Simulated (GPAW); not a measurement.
# Core-hole calculation of the Se K edge in Se on a S site in Ta2CS2, part 3 of 3

What would an atomic-resolution core-loss or X-ray measurement see at and around this defect? System: Se on a S site in Ta2CS2.

GPAW 26.7.0; X-ray absorption from dipole matrix elements to empty bands, plane-wave PAW PBE.

So far. Step 5 (Spectrum with XCH, Se atom 9): Main maxima below 27 eV (height): 2.6 eV (1.30), 11.4 eV (1.44) and 23.8 eV (1.18). A K edge sees empty p states; the first features are Se p mixed into the empty d states of the Ta neighbours, and the broad ones above probably into the cations' higher empty bands.

## (7) Spectrum with XCH, S atom 12

The holes are 6.6 Å apart. The excited electron is kept in the cell, where it fills the lowest empty states and screens the hole. After the field has converged, empty bands are computed with the density fixed and the dipole matrix elements are summed.

The absorber has 3 Ta at 2.50 Å (pyramidal; 3.3 Å from the defect atom).

Contents of xas.py:

```python
import numpy as np
from ase import Atoms
from ase.parallel import parprint, paropen
from gpaw import GPAW, PW, FermiDirac, Mixer, MixerDif, setup_paths
from gpaw.test import gen
setup_paths.insert(0, '.')
gen('S', name='fch1s', xcname='PBE', corehole=(1, 0, 1), write_xml=True)
from gpaw.mpi import world
world.barrier()

atoms = Atoms('Ta8SeS7C4',
    cell=[[-3.28784282, 5.69471082, 0],
     [-3.28784282, -5.69471082, 0],
     [0, 3.79647388, 8.86481825]],
    scaled_positions=[[0.6221621, 0.3778379, 0.1335119],
     [0.6208701, 0.8777585, 0.1346456],
     [0.1222414, 0.8777586, 0.1346458],
     [0.1222415, 0.3791299, 0.1346456],
     [0.3773112, 0.6226888, 0.8680682],
     [0.3752267, 0.1216125, 0.8680003],
     [0.8783873, 0.1216127, 0.8680004],
     [0.8783875, 0.6247733, 0.8680003],
     [0.7781874, 0.2218126, 0.6654385],
     [0.7716635, 0.7280382, 0.6844131],
     [0.2719619, 0.7280381, 0.6844127],
     [0.2719618, 0.2283365, 0.6844131],
     [0.2273165, 0.7726835, 0.3180501],
     [0.2282637, 0.2726984, 0.3171325],
     [0.7273016, 0.2726984, 0.3171321],
     [0.7273016, 0.7717363, 0.3171325],
     [0.9995285, 0.0004715, 0.0014149],
     [0.9996251, 0.4999896, 0.0003543],
     [0.5000108, 0.4999892, 0.0003538],
     [0.5000104, 0.0003749, 0.0003543]],
    pbc=True)
atoms.calc = calc = GPAW(legacy_gpaw=True, mode=PW(400, force_complex_dtype=True), xc='PBE', setups={11: 'fch1s'},
    kpts={'size': (3, 3, 3), 'gamma': True}, occupations=FermiDirac(0.1),
    charge=-1, mixer=Mixer(0.1, 5, 50), maxiter=150,
    convergence={'density': 0.0001, 'eigenstates': 1e-6}, txt='scf.txt')
energy = atoms.get_potential_energy() + calc.get_reference_energy()
ef = calc.get_fermi_level()
out = dict(energy=energy, fermi=ef, forces=atoms.get_forces().tolist())
parprint(f'all-electron energy {energy:.4f} eV, Fermi level {ef:.4f} eV')
ev = np.array([[calc.get_eigenvalues(k, s) for k in range(len(calc.get_ibz_k_points()))] for s in range(calc.get_number_of_spins())])
out['homo'], out['lumo'], out['counts'] = ev[ev < ef].max(), ev[ev > ef].min(), sorted(set((ev < ef).sum((0, 2)).tolist()))
out['filled'] = (ev[:, 0] < ef).sum(1).tolist()

from ase.units import Ha
from gpaw.xas import dipole_matrix_elements
nb = int(calc.get_number_of_electrons() / 2) + 196
top, nb = nb, nb + 8 + nb // 12
nscf = calc.fixed_density(kpts={'size': (4, 4, 4), 'gamma': True}, nbands=nb,
    convergence={'bands': top, 'eigenstates': 5e-3}, maxiter=60, txt='nscf.txt')
cell = atoms.cell.array
ops = [cell.T @ U.T @ np.linalg.inv(cell.T) for U in nscf.wfs.kd.symmetry.op_scc]
E = np.arange(-6, 28, 0.1)
fwhm = np.interp(E, [4, 25], [0.9, 3.5])
Y, X, zero, highest = 0, 0, 1e9, 1e9
for spin in range(nscf.get_number_of_spins()):
    wfs = nscf.wfs
    mine = wfs.bd.get_slice()  # this rank's bands
    A = dipole_matrix_elements(wfs.setups[11])
    eps = np.zeros((wfs.kd.nibzkpts, nb))
    d = np.zeros((3, A.shape[1], wfs.kd.nibzkpts, nb), complex)
    for kpt in wfs.kpt_u:
        if kpt.s == spin and 11 in kpt.P_ani:
            eps[kpt.k, mine] = kpt.eps_n * Ha
            d[:, :, kpt.k, mine] = (kpt.weight * wfs.nspins / 2) ** 0.5 * np.inner(A, kpt.P_ani[11])
    world.sum(eps)
    world.sum(d)
    T = np.einsum('amkn,bmkn->abkn', d, d.conj()).real
    T = sum(np.einsum('ai,ijkn,bj->abkn', R, T, R) for R in ops) / len(ops)
    empty = eps > ef
    zero, highest = min(zero, eps[empty].min()), min(highest, eps[:, top - 1].min())
    lines = [(eps, T, empty)] if spin == 0 else lines + [(eps, T, empty)]
for eps, T, empty in lines:
    f = np.einsum('aakn->akn', T).reshape(3, -1)
    x = eps.ravel() - zero
    w = np.interp(x, E, fwhm) / 2.35482
    g = np.exp(-0.5 * ((E[:, None] - x) / w) ** 2) / (w * (2 * np.pi) ** 0.5)
    Y = Y + (f * empty.ravel()) @ g.T
    X = X + (f * ~empty.ravel()) @ g.T
out.update(E=E.round(2).tolist(), xas=Y.tolist(), xes=X.tolist(), zero=zero, valid=highest - zero, nk=len(eps), nb=nb)
for i in range(0, len(E), 10):
    parprint(f'{E[i]:7.2f}', *(f'{v:10.3e}' for v in Y[:, i]))
import json
with paropen('out.json', 'w') as f:
    json.dump(out, f)
```

Run with:

```bash
$ OMP_NUM_THREADS=1 mpirun -n 4 gpaw python xas.py
```

Numbers of over 12 decimals in the logs are rounded to 6 here.

The log of the run:

```text
Input parameters:
  charge: -1
  convergence: {density: 0.0001,
                eigenstates: 1e-06}
  kpts: {gamma: True,
         size: (3, 3, 3)}
  maxiter: 150
  mixer: {backend: pulay,
          beta: 0.1,
          method: separate,
          nmaxold: 5,
          weight: 50}
  mode: {ecut: 400.0,
         force_complex_dtype: True,
         name: pw}
  occupations: {fixmagmom: False,
[...]
*p    :     0.281008
*d    :     0.000000
--------------------------------

Diagonalizing with gridspacing h=0.050

state   all-electron     PAW
-------------------------------
3s:      -1.143740    -1.144551
3p:      -0.718992    -0.719674
*d:                   -0.150764
*f:                   -0.016520
-------------------------------
all-electron energy -3537280.6479 eV, Fermi level 9.0475 eV
[...]
26.00  2.058e-06  1.996e-06  2.465e-06
  27.00  2.242e-06  2.283e-06  2.661e-06
[key lines of the parts left out:]
Converged after 18 iterations.
Dipole moment: (0.261126, 0.921669, -0.807514) |e|*Ang
Free energy:   -177.928138
Fermi level: 9.04754
```

The job ended after 3.2 min (4 MPI ranks of AMD EPYC 9R45, shared host; peak memory 0.91 GiB; 13 min of CPU time).

The S K spectrum, S atom 12, excited-electron core hole (neutral cell) (energy from the lowest empty level; intensity scaled to a mean of 1 over the first 20 eV):

| E (eV) | isotropic | ε ∥ x | ε ∥ y | ε ∥ z |
| --- | --- | --- | --- | --- |
| -2.00 | 0.00 | 0.00 | 0.00 | 0.00 |
| -1.25 | 0.00 | 0.00 | 0.00 | 0.00 |
| -0.50 | 0.11 | 0.11 | 0.12 | 0.09 |
| 0.25 | 0.67 | 0.76 | 0.79 | 0.45 |
| 1.00 | 0.66 | 0.67 | 0.67 | 0.64 |
| 1.75 | 1.06 | 1.19 | 1.19 | 0.79 |
| 2.50 | 1.87 | 2.29 | 2.32 | 1.01 |
| 3.25 | 1.23 | 1.37 | 1.38 | 0.94 |
| 4.00 | 0.60 | 0.52 | 0.52 | 0.78 |
| 4.75 | 0.92 | 0.45 | 0.45 | 1.87 |
| 5.50 | 1.07 | 0.64 | 0.62 | 1.94 |
| 6.25 | 1.09 | 0.85 | 0.83 | 1.58 |
| 7.00 | 1.00 | 0.87 | 0.86 | 1.25 |
| 7.75 | 1.12 | 1.04 | 1.02 | 1.30 |
| 8.50 | 1.21 | 1.17 | 1.15 | 1.32 |
| 9.25 | 1.16 | 1.13 | 1.11 | 1.22 |
| 10.00 | 1.23 | 1.29 | 1.23 | 1.18 |
| 10.75 | 1.43 | 1.57 | 1.48 | 1.24 |
| 11.50 | 1.50 | 1.63 | 1.61 | 1.28 |
| 12.25 | 1.31 | 1.40 | 1.46 | 1.08 |
| 13.00 | 1.00 | 1.08 | 1.18 | 0.76 |
| 13.75 | 0.78 | 0.83 | 0.94 | 0.57 |
| 14.50 | 0.69 | 0.70 | 0.79 | 0.58 |
| 15.25 | 0.67 | 0.63 | 0.70 | 0.68 |
| 16.00 | 0.66 | 0.61 | 0.64 | 0.74 |
| 16.75 | 0.66 | 0.63 | 0.64 | 0.72 |
| 17.50 | 0.71 | 0.72 | 0.70 | 0.70 |
| 18.25 | 0.79 | 0.84 | 0.81 | 0.71 |
| 19.00 | 0.87 | 0.96 | 0.93 | 0.72 |
| 19.75 | 0.92 | 1.05 | 1.01 | 0.72 |
| 20.50 | 0.94 | 1.07 | 1.02 | 0.73 |
| 21.25 | 0.94 | 1.04 | 0.99 | 0.77 |
| 22.00 | 0.93 | 1.00 | 0.94 | 0.86 |
| 22.75 | 0.93 | 0.96 | 0.89 | 0.94 |
| 23.50 | 0.93 | 0.92 | 0.85 | 1.00 |
| 24.25 | 0.91 | 0.89 | 0.83 | 1.01 |
| 25.00 | 0.90 | 0.87 | 0.82 | 1.02 |
| 25.75 | 0.92 | 0.88 | 0.84 | 1.05 |
| 26.50 | 0.98 | 0.92 | 0.91 | 1.10 |
| 27.25 | 1.06 | 0.99 | 1.02 | 1.17 |

Main maxima below 24 eV (height): 0.4 eV (0.69), 2.6 eV (1.91), 6.2 eV (1.09), 8.4 eV (1.22) and 11.3 eV (1.51). A K edge sees empty p states; the first features are S p mixed into the empty d states of the Ta neighbours, and the broad ones above probably into the cations' higher empty bands.

The total-energy difference is 2482.31 eV. One term is added: -16.94 eV, since the hole is spin-paired here and a spin-polarised one costs that much less in the free atom (computed apart). The photon energy is then 2465.37 eV. The functional leaves an error of a few eV in such absolute values.

## (8) Spectrum with XCH, S atom 13

The holes are 6.6 Å apart. The excited electron is kept in the cell, where it fills the lowest empty states and screens the hole. After the field has converged, empty bands are computed with the density fixed and the dipole matrix elements are summed.

The absorber has 3 Ta at 2.50 Å (pyramidal; 4.9 Å from the defect atom).

Changes to xas.py since step 7:

```diff
@@ -35,3 +35,3 @@
     pbc=True)
-atoms.calc = calc = GPAW(legacy_gpaw=True, mode=PW(400, force_complex_dtype=True), xc='PBE', setups={11: 'fch1s'},
+atoms.calc = calc = GPAW(legacy_gpaw=True, mode=PW(400, force_complex_dtype=True), xc='PBE', setups={12: 'fch1s'},
     kpts={'size': (3, 3, 3), 'gamma': True}, occupations=FermiDirac(0.1),
@@ -61,3 +61,3 @@
     mine = wfs.bd.get_slice()  # this rank's bands
-    A = dipole_matrix_elements(wfs.setups[11])
+    A = dipole_matrix_elements(wfs.setups[12])
     eps = np.zeros((wfs.kd.nibzkpts, nb))
@@ -65,5 +65,5 @@
     for kpt in wfs.kpt_u:
-        if kpt.s == spin and 11 in kpt.P_ani:
+        if kpt.s == spin and 12 in kpt.P_ani:
             eps[kpt.k, mine] = kpt.eps_n * Ha
-            d[:, :, kpt.k, mine] = (kpt.weight * wfs.nspins / 2) ** 0.5 * np.inner(A, kpt.P_ani[11])
+            d[:, :, kpt.k, mine] = (kpt.weight * wfs.nspins / 2) ** 0.5 * np.inner(A, kpt.P_ani[12])
     world.sum(eps)
```

The log of the run:

```text
Input parameters:
  charge: -1
  convergence: {density: 0.0001,
                eigenstates: 1e-06}
  kpts: {gamma: True,
         size: (3, 3, 3)}
  maxiter: 150
  mixer: {backend: pulay,
          beta: 0.1,
          method: separate,
          nmaxold: 5,
          weight: 50}
  mode: {ecut: 400.0,
         force_complex_dtype: True,
         name: pw}
  occupations: {fixmagmom: False,
[...]
*p    :     0.281008
*d    :     0.000000
--------------------------------

Diagonalizing with gridspacing h=0.050

state   all-electron     PAW
-------------------------------
3s:      -1.143740    -1.144551
3p:      -0.718992    -0.719674
*d:                   -0.150764
*f:                   -0.016520
-------------------------------
all-electron energy -3537280.6384 eV, Fermi level 9.0504 eV
[...]
26.00  2.083e-06  2.083e-06  2.507e-06
  27.00  2.224e-06  2.223e-06  2.646e-06
[key lines of the parts left out:]
Converged after 18 iterations.
Dipole moment: (-0.000000, 0.714277, -0.869591) |e|*Ang
Free energy:   -177.919974
Fermi level: 9.05045
```

It took 2.2 min on 4 MPI ranks; peak memory 0.71 GiB.

The S K spectrum, S atom 13, excited-electron core hole (neutral cell) (energy from the lowest empty level; intensity scaled to a mean of 1 over the first 20 eV):

| E (eV) | isotropic | ε ∥ x | ε ∥ z |
| --- | --- | --- | --- |
| -2.00 | 0.00 | 0.00 | 0.00 |
| -1.25 | 0.00 | 0.00 | 0.00 |
| -0.50 | 0.10 | 0.11 | 0.09 |
| 0.25 | 0.65 | 0.75 | 0.45 |
| 1.00 | 0.64 | 0.64 | 0.63 |
| 1.75 | 1.12 | 1.27 | 0.83 |
| 2.50 | 1.93 | 2.34 | 1.10 |
| 3.25 | 1.19 | 1.32 | 0.94 |
| 4.00 | 0.57 | 0.49 | 0.73 |
| 4.75 | 0.93 | 0.45 | 1.87 |
| 5.50 | 1.09 | 0.67 | 1.94 |
| 6.25 | 1.09 | 0.86 | 1.55 |
| 7.00 | 1.02 | 0.91 | 1.26 |
| 7.75 | 1.12 | 1.03 | 1.29 |
| 8.50 | 1.20 | 1.14 | 1.33 |
| 9.25 | 1.15 | 1.10 | 1.27 |
| 10.00 | 1.27 | 1.31 | 1.19 |
| 10.75 | 1.49 | 1.64 | 1.18 |
| 11.50 | 1.49 | 1.64 | 1.19 |
| 12.25 | 1.24 | 1.34 | 1.04 |
| 13.00 | 0.93 | 1.01 | 0.77 |
| 13.75 | 0.72 | 0.78 | 0.62 |
| 14.50 | 0.66 | 0.67 | 0.64 |
| 15.25 | 0.67 | 0.64 | 0.73 |
| 16.00 | 0.69 | 0.65 | 0.77 |
| 16.75 | 0.71 | 0.70 | 0.73 |
| 17.50 | 0.74 | 0.76 | 0.69 |
| 18.25 | 0.79 | 0.84 | 0.69 |
| 19.00 | 0.86 | 0.95 | 0.69 |
| 19.75 | 0.93 | 1.05 | 0.69 |
| 20.50 | 0.96 | 1.09 | 0.70 |
| 21.25 | 0.97 | 1.08 | 0.77 |
| 22.00 | 0.98 | 1.03 | 0.87 |
| 22.75 | 0.98 | 0.98 | 0.97 |
| 23.50 | 0.98 | 0.94 | 1.04 |
| 24.25 | 0.97 | 0.92 | 1.06 |
| 25.00 | 0.95 | 0.90 | 1.06 |
| 25.75 | 0.95 | 0.89 | 1.07 |
| 26.50 | 0.98 | 0.92 | 1.11 |
| 27.25 | 1.04 | 0.98 | 1.16 |

Main maxima below 24 eV (height): 0.4 eV (0.67), 2.6 eV (1.95), 5.3 eV (1.10), 8.4 eV (1.21) and 11.1 eV (1.53). 

The total-energy difference is 2482.32 eV. With the free-atom term of -16.94 eV for this edge, the photon energy is 2465.38 eV.

## (9) Site by site

| atom | surroundings | onset shift (eV) | energy of the highest intensity below 24 eV |
| --- | --- | --- | --- |
| 12 | 3 Ta at 2.50 Å (pyramidal; 3.3 Å from the defect atom) | +0.00 | 2.6 |
| 13 | 3 Ta at 2.50 Å (pyramidal; 4.9 Å from the defect atom) | +0.01 | 2.6 |

On one energy scale, from the first site's zero:

| E (eV) | atom 12 | atom 13 |
| --- | --- | --- |
| -2.0 | 0.00 | 0.00 |
| -1.0 | 0.00 | 0.00 |
| 0.0 | 0.51 | 0.49 |
| 1.0 | 0.66 | 0.64 |
| 2.0 | 1.32 | 1.39 |
| 3.0 | 1.64 | 1.63 |
| 4.0 | 0.60 | 0.57 |
| 5.0 | 1.03 | 1.05 |
| 6.0 | 1.08 | 1.08 |
| 7.0 | 1.00 | 1.03 |
| 8.0 | 1.18 | 1.17 |
| 9.0 | 1.17 | 1.16 |
| 10.0 | 1.23 | 1.27 |
| 11.0 | 1.48 | 1.52 |
| 12.0 | 1.40 | 1.34 |
| 13.0 | 1.00 | 0.93 |
| 14.0 | 0.74 | 0.69 |
| 15.0 | 0.68 | 0.66 |
| 16.0 | 0.66 | 0.69 |
| 17.0 | 0.67 | 0.72 |
| 18.0 | 0.76 | 0.77 |
| 19.0 | 0.87 | 0.86 |
| 20.0 | 0.93 | 0.94 |
| 21.0 | 0.94 | 0.97 |
| 22.0 | 0.93 | 0.98 |
| 23.0 | 0.93 | 0.98 |
| 24.0 | 0.92 | 0.97 |
| 25.0 | 0.90 | 0.95 |
| 26.0 | 0.94 | 0.96 |
| 27.0 | 1.03 | 1.02 |

## (10) Outcome

| Quantity | Value |
| --- | --- |
| absorber and edge | Se K, atom 9 of the ground-state input (counted from 1) |
| surroundings | 3 Ta at 2.62 Å (pyramidal; the defect atom itself) |
| highest intensity below 24 eV | 11.4 eV above the zero, height 1.44 |

**Reading.** The Se K edge of atom 9, with 3 Ta at 2.62 Å (pyramidal; the defect atom itself), has its highest intensity of the first 24 eV at 11.4 eV above the zero, 1.4 times the mean level of the first 20 eV (Gaussian full width 2.33 eV up to 4 eV, rising linearly to 3.5 eV at 25 eV). The S K spectra of the 2 sites differ in shape by up to 4 % r.m.s. after the best shift, and their zeros spread over 0.01 eV. At the Se K edge of atom 9 polarisation matters most near 5.2 eV, where the curves differ by 1.1 on this scale. The script folds with a Gaussian, whereas the core hole's own line is a Lorentzian, so the onset is too steep and the first peak too high. The cell shows no gap over 0.35 eV; the host's own band filling, the defect's levels or the functional may be the cause. In so small a cell the defects form an ordered array, and no site is far from one.

[Banner, clock and machine lines of the logs are left out without a mark of their own.]

[Logs are printed without paths, hosts, clocks, repeated set-up lines and the standing remarks that a program may print on its own settings, such as how far it seeks lower states.]

[Hosts, paths, dates, database ids (printed as entryN), source tags and the programs' standing remarks are cut or masked in the printed files.]

[Lists of maxima count a maximum above −3 eV only where it reaches 4 % of the highest in the window and stands out from its surroundings by 2 % of it (1.5 % where it reaches 55 %); shoulders and weaker maxima are passed over, and of the rest the first, up to two pre-edge ones and the few strongest are named.]
